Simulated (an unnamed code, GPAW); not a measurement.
# BiS (model structure): what the settings do to the optical spectrum, part 2 of 2

Settings are changed, step by step, from a base run on BiS (model structure). The cell was made here by substitution or stacking, whether or not such a phase is known. The cell is first relaxed with the unnamed code.

GPAW 26.7.0; DFT, PBE, plane-wave PAW (GPAW data sets), scalar-relativistic, RPA, optical limit.

So far. Step 5 (Dielectric function, RPA): The most distinct maxima of the absorbance of the free sheet, E ∥ x or y lie at 1.01, 3.10 and 6.02 eV, the highest at 3.10 eV. Step 6 (Local-field cutoff, 100 eV): The Im polarisability per area (base run) has a distinct peak at 3.10 eV. 

**7. Carrier damping, 0.01 eV**

The Drude term's damping is changed.

Contents of df.py:

```python
from gpaw.response.df import DielectricFunction

df = DielectricFunction('full.gpw', frequencies={'type': 'nonlinear', 'domega0': 0.03, 'omega2': 8},
                        ecut=50,
                        eta=0.2,
                        nbands=41,
                        truncation='2D',
                        rate=0.01,
                        txt='df.txt')
for direction in ['x']:
    df.get_polarizability(xc='RPA', direction=direction, filename=f'df_{direction}.csv')
```

On the command line:

```
$ OMP_NUM_THREADS=1 python df.py
```

Numbers of over 12 decimals in the logs are rounded to 6 here.

The log of the run:

```text
Using integrator: PointIntegrator
NonLinearFrequencyDescriptor(from 0.000 to 33.871 eV, 411 points)
Nonperiodic BCs:  [False False  True]
Using integrator: PointIntegrator
NonLinearFrequencyDescriptor(from 0.000 to 33.871 eV, 411 points)
Nonperiodic BCs:  [False False  True]
Using integrator: PointIntegrator

Calculating chi0 body with:
    Ground state adapter containing:
    Number of spins: 1
    Number of kpoints: 289
    Number of irreducible kpoints: 145
    Number of completely occupied states: 20
    Number of partially occupied states: 24

[...]
Integral kind: spectral function wings

Calculating drude chi0 with:
    Number of frequency points:411
    Plasma frequency decay rate: 0.01 eV

    Ground state adapter containing:
    Number of spins: 1
    Number of kpoints: 289
    Number of irreducible kpoints: 145
    Number of completely occupied states: 20
    Number of partially occupied states: 24

Symmetries of q_c:
    Direct symmetries (Uq -> q): 1
    Indirect symmetries (TUq -> q): 1
In total 2 allowed symmetries.

145 groups of equivalent kpoints. 49.826990% reduction.

Integral kind: intraband
Plasma frequency:
[[2.43+0.j   0.  +0.26j 0.  +0.03j]
 [0.  +0.26j 2.43-0.j   0.  +0.03j]
 [0.  +0.03j 0.  +0.03j 0.  -0.j  ]]
```

Read-outs, printed or worked out from the files:

| Quantity | Value |
| --- | --- |
| strongest absorbance peak | 3.079 eV |
| peak absorbance | 16.01 % |

The runs together. Table of absorbance of the free sheet by photon energy; read off at these points:

```
photon energy (eV)  base run (%)  carrier damping, 0.01 eV (%)
              0.40          6.65                          5.39
              0.60          8.48                          7.94
              0.80          10.1                          9.78
              1.00          11.3                          11.1
              1.20          10.0                          9.88
              1.40          8.28                          8.18
              1.60          7.17                          7.09
              1.80          6.01                          5.95
              2.00          5.78                          5.73
              2.20          7.41                          7.37
              2.40          10.3                          10.3
              2.60          12.9                          12.9
              2.80          14.2                          14.2
              3.00          15.8                          15.8
              3.10          16.0                          16.0
              3.20          15.7                          15.7
              3.40          14.5                          14.4
              3.60          13.4                          13.4
              3.80          12.1                          12.1
              4.00          11.0                          10.9
              4.20          10.1                          10.1
              4.40          9.18                          9.17
              4.60          8.06                          8.05
              4.80          7.34                          7.33
              5.00          7.46                          7.46
              5.20          7.47                          7.46
              5.40          6.92                          6.91
              5.60          6.92                          6.91
              5.80          7.66                          7.65
              6.00          8.25                          8.24
              6.20          7.73                          7.73
              6.40          7.04                          7.03
              6.60          6.62                          6.61
              6.80          6.24                          6.24
              7.00          5.79                          5.79
```

The strongest peak stays at 3.08 eV.

**8. Another setting tried**

In this try the input is made faulty on purpose, to show what that does.

Contents of df.py:

```python
from gpaw.response.df import DielectricFunction

df = DielectricFunction('full.gpw', frequencies={'type': 'nonlinear', 'domega0': 0.03, 'omega2': 8},
                        ecut=50,
                        eta=0.2,
                        nbands=41,
                        rate=0.03,
                        txt='df.txt')
for direction in ['z']:
    df.get_dielectric_function(xc='RPA', direction=direction, filename=f'df_{direction}.csv')
```

On the command line:

```
$ OMP_NUM_THREADS=1 python df.py
```

The log of the run:

```text
Using integrator: PointIntegrator
NonLinearFrequencyDescriptor(from 0.000 to 33.871 eV, 411 points)
Nonperiodic BCs:  [False False  True]
Using integrator: PointIntegrator
NonLinearFrequencyDescriptor(from 0.000 to 33.871 eV, 411 points)
Nonperiodic BCs:  [False False  True]
Using integrator: PointIntegrator

Calculating chi0 body with:
    Ground state adapter containing:
    Number of spins: 1
    Number of kpoints: 289
    Number of irreducible kpoints: 145
    Number of completely occupied states: 20
    Number of partially occupied states: 24

    Linear response parametrization:
    q_c: [0.0, 0.0, 0.0]
    Number of frequency points: 411
    Planewave cutoff: 50.0
    Number of bands: 41
    Number of planewaves: 267
    Broadening (eta): 0.2

Integrating chi0 body.

Symmetries of q_c:
    Direct symmetries (Uq -> q): 1
    Indirect symmetries (TUq -> q): 1
In total 2 allowed symmetries.

145 groups of equivalent kpoints. 49.826990% reduction.

Integral kind: spectral function

Calculating chi0 optical extensions with:
    Ground state adapter containing:
    Number of spins: 1
    Number of kpoints: 289
    Number of irreducible kpoints: 145
    Number of completely occupied states: 20
    Number of partially occupied states: 24

    Linear response parametrization:
    Number of frequency points: 411
    Planewave cutoff: 50.0
    Number of bands: 41
    Number of planewaves: 267
    Broadening (eta): 0.2
Integrating chi0 head and wings.

Symmetries of q_c:
    Direct symmetries (Uq -> q): 1
    Indirect symmetries (TUq -> q): 1
In total 2 allowed symmetries.

145 groups of equivalent kpoints. 49.826990% reduction.

Integral kind: spectral function wings

Calculating drude chi0 with:
    Number of frequency points:411
    Plasma frequency decay rate: 0.03 eV

    Ground state adapter containing:
    Number of spins: 1
    Number of kpoints: 289
    Number of irreducible kpoints: 145
    Number of completely occupied states: 20
    Number of partially occupied states: 24

Symmetries of q_c:
    Direct symmetries (Uq -> q): 1
    Indirect symmetries (TUq -> q): 1
In total 2 allowed symmetries.

145 groups of equivalent kpoints. 49.826990% reduction.

Integral kind: intraband
Plasma frequency:
[[2.43+0.j   0.  +0.26j 0.  +0.03j]
 [0.  +0.26j 2.43-0.j   0.  +0.03j]
 [0.  +0.03j 0.  +0.03j 0.  -0.j  ]]
```

The run finished. A setting was moved off its sound value on purpose, so it serves as a test and not as the result.

The fault put into the input: no Coulomb truncation for a sheet.

The base run's input doesn't have this fault.

**9. Fewer bands**

The geometry of step 5 again, with the band count changed.

How many empty bands does the window need?

Contents of df.py:

```python
from gpaw.response.df import DielectricFunction

df = DielectricFunction('full.gpw', frequencies={'type': 'nonlinear', 'domega0': 0.03, 'omega2': 8},
                        ecut=50,
                        eta=0.2,
                        nbands=27,
                        truncation='2D',
                        rate=0.03,
                        txt='df.txt')
for direction in ['x']:
    df.get_polarizability(xc='RPA', direction=direction, filename=f'df_{direction}.csv')
```

On the command line:

```
$ OMP_NUM_THREADS=1 python df.py
```

The log of the run:

```text
Using integrator: PointIntegrator
NonLinearFrequencyDescriptor(from 0.000 to 29.487 eV, 390 points)
Nonperiodic BCs:  [False False  True]
Using integrator: PointIntegrator
NonLinearFrequencyDescriptor(from 0.000 to 29.487 eV, 390 points)
Nonperiodic BCs:  [False False  True]
Using integrator: PointIntegrator

Calculating chi0 body with:
    Ground state adapter containing:
    Number of spins: 1
    Number of kpoints: 289
    Number of irreducible kpoints: 145
    Number of completely occupied states: 20
    Number of partially occupied states: 24

[...]
Integral kind: spectral function wings

Calculating drude chi0 with:
    Number of frequency points:390
    Plasma frequency decay rate: 0.03 eV

    Ground state adapter containing:
    Number of spins: 1
    Number of kpoints: 289
    Number of irreducible kpoints: 145
    Number of completely occupied states: 20
    Number of partially occupied states: 24

Symmetries of q_c:
    Direct symmetries (Uq -> q): 1
    Indirect symmetries (TUq -> q): 1
In total 2 allowed symmetries.

145 groups of equivalent kpoints. 49.826990% reduction.

Integral kind: intraband
Plasma frequency:
[[2.43+0.j   0.  +0.26j 0.  +0.03j]
 [0.  +0.26j 2.43-0.j   0.  +0.03j]
 [0.  +0.03j 0.  +0.03j 0.  -0.j  ]]
```

Numbers from this step:

* strongest absorbance peak: 3.081 eV
* peak absorbance: 16.11 %

The runs together. The absorbance of the free sheet by photon energy; read off at these points:

```
photon energy (eV)  base run (%)  fewer bands (%)
              0.40          6.65             6.63
              0.60          8.48             8.46
              0.80          10.1             10.1
              1.00          11.3             11.3
              1.20          10.0             10.0
              1.40          8.28             8.28
              1.60          7.17             7.19
              1.80          6.01             6.05
              2.00          5.78             5.82
              2.20          7.41             7.45
              2.40          10.3             10.4
              2.60          12.9             12.9
              2.80          14.2             14.3
              3.00          15.8             15.9
              3.10          16.0             16.1
              3.20          15.7             15.8
              3.40          14.5             14.6
              3.60          13.4             13.5
              3.80          12.1             12.3
              4.00          11.0             11.1
              4.20          10.1             10.3
              4.40          9.18             9.42
              4.60          8.06             8.27
              4.80          7.34             7.47
              5.00          7.46             7.55
              5.20          7.47             7.47
              5.40          6.92                -
              5.60          6.92                -
              5.80          7.66                -
              6.00          8.25                -
              6.20          7.73                -
              6.40          7.04                -
              6.60          6.62                -
              6.80          6.24                -
              7.00          5.79                -
```

The strongest peak stays at 3.08 eV.

**10. Broadening, 0.3 eV**

Only the lines' width or shape changes, not the transitions.

df.py, as its differences from that of step 9:

```diff
@@ -4,4 +4,4 @@
                         ecut=50,
-                        eta=0.2,
-                        nbands=27,
+                        eta=0.3,
+                        nbands=41,
                         truncation='2D',
```

On the command line:

```
$ OMP_NUM_THREADS=1 python df.py
```

The log of the run:

```text
Using integrator: PointIntegrator
NonLinearFrequencyDescriptor(from 0.000 to 33.871 eV, 411 points)
Nonperiodic BCs:  [False False  True]
Using integrator: PointIntegrator
NonLinearFrequencyDescriptor(from 0.000 to 33.871 eV, 411 points)
Nonperiodic BCs:  [False False  True]
Using integrator: PointIntegrator

Calculating chi0 body with:
    Ground state adapter containing:
    Number of spins: 1
    Number of kpoints: 289
    Number of irreducible kpoints: 145
    Number of completely occupied states: 20
    Number of partially occupied states: 24

[...]
Integral kind: spectral function wings

Calculating drude chi0 with:
    Number of frequency points:411
    Plasma frequency decay rate: 0.03 eV

    Ground state adapter containing:
    Number of spins: 1
    Number of kpoints: 289
    Number of irreducible kpoints: 145
    Number of completely occupied states: 20
    Number of partially occupied states: 24

Symmetries of q_c:
    Direct symmetries (Uq -> q): 1
    Indirect symmetries (TUq -> q): 1
In total 2 allowed symmetries.

145 groups of equivalent kpoints. 49.826990% reduction.

Integral kind: intraband
Plasma frequency:
[[2.43+0.j   0.  +0.26j 0.  +0.03j]
 [0.  +0.26j 2.43-0.j   0.  +0.03j]
 [0.  +0.03j 0.  +0.03j 0.  -0.j  ]]
```

This step gave:

| Item | Value |
| --- | --- |
| strongest absorbance peak | 3.111 eV |
| peak absorbance | 14.82 % |

The runs together. The absorbance of the free sheet by photon energy; read off at these points:

```
photon energy (eV)  base run (%)  broadening, 0.3 eV (%)
             0.500          7.53                    6.44
             0.750          9.68                    8.56
             1.000          11.3                    9.93
             1.043          11.3                    9.97
             1.250          9.42                    9.16
             1.500          7.81                    7.90
             1.750          6.23                    6.83
             2.000          5.78                    6.70
             2.250          8.10                    8.42
             2.500          11.8                    11.2
             2.750          13.9                    13.2
             3.000          15.8                    14.6
             3.098          16.0                    14.8
             3.250          15.4                    14.6
             3.500          13.9                    13.5
             3.750          12.4                    12.3
             4.000          11.0                    11.0
             4.250          9.87                    9.95
             4.500          8.61                    8.86
             4.750          7.44                    7.93
             5.000          7.46                    7.68
             5.250          7.35                    7.48
             5.500          6.81                    7.19
             5.750          7.43                    7.52
             6.000          8.25                    7.91
             6.250          7.53                    7.50
             6.500          6.81                    6.92
             6.750          6.35                    6.45
             7.000          5.79                    5.99
```

The strongest peak goes from 3.08 to 3.11 eV.

**11. Runs side by side**

Missteps, static runs and runs along another axis are left out of this table.

The series side by side:

```
no.                       run  strongest absorbance peak (eV)
  1  dielectric function, RPA                           3.078
  2  carrier damping, 0.01 eV                           3.079
  3               fewer bands                           3.081
  4        broadening, 0.3 eV                           3.111
```

**12. Outcome**

```yaml
strongest_absorbance_peak: 3.08 eV
peak_absorbance: 16.0 %
```

In the base run the highest peak of the absorbance, the carriers’ rise at the lowest energies apart, is 16.0 % of normally incident light, at 3.08 eV (E ∥ x, up to 7 eV). The carriers' damping of 0.03 eV is typed, not computed; it shapes the response at the lowest energies. Spin-orbit coupling is left out although heavy atoms are present. The sum runs over mesh points, so small or evenly spaced maxima can still be ripples of the mesh. The curves end at 7 eV, about where the summed bands run out. GPAW gives the polarisability directly, with the Coulomb interaction cut off across the sheet. GPAW's carrier term has the form −ωp²/(ω + i·rate)², which damps like twice the rate and fails at low energy, so the curves leave the lowest energies out.

[Machine, clock and banner lines and Python warnings are left out of the logs.]

[Logs are printed without paths, hosts, clocks, repeated set-up lines and the standing remarks that a program may print on its own settings, such as how far it seeks lower states.]

[Hosts, paths, dates, database ids (printed as entryN), source tags and the programs' standing remarks are cut or masked in the printed files.]
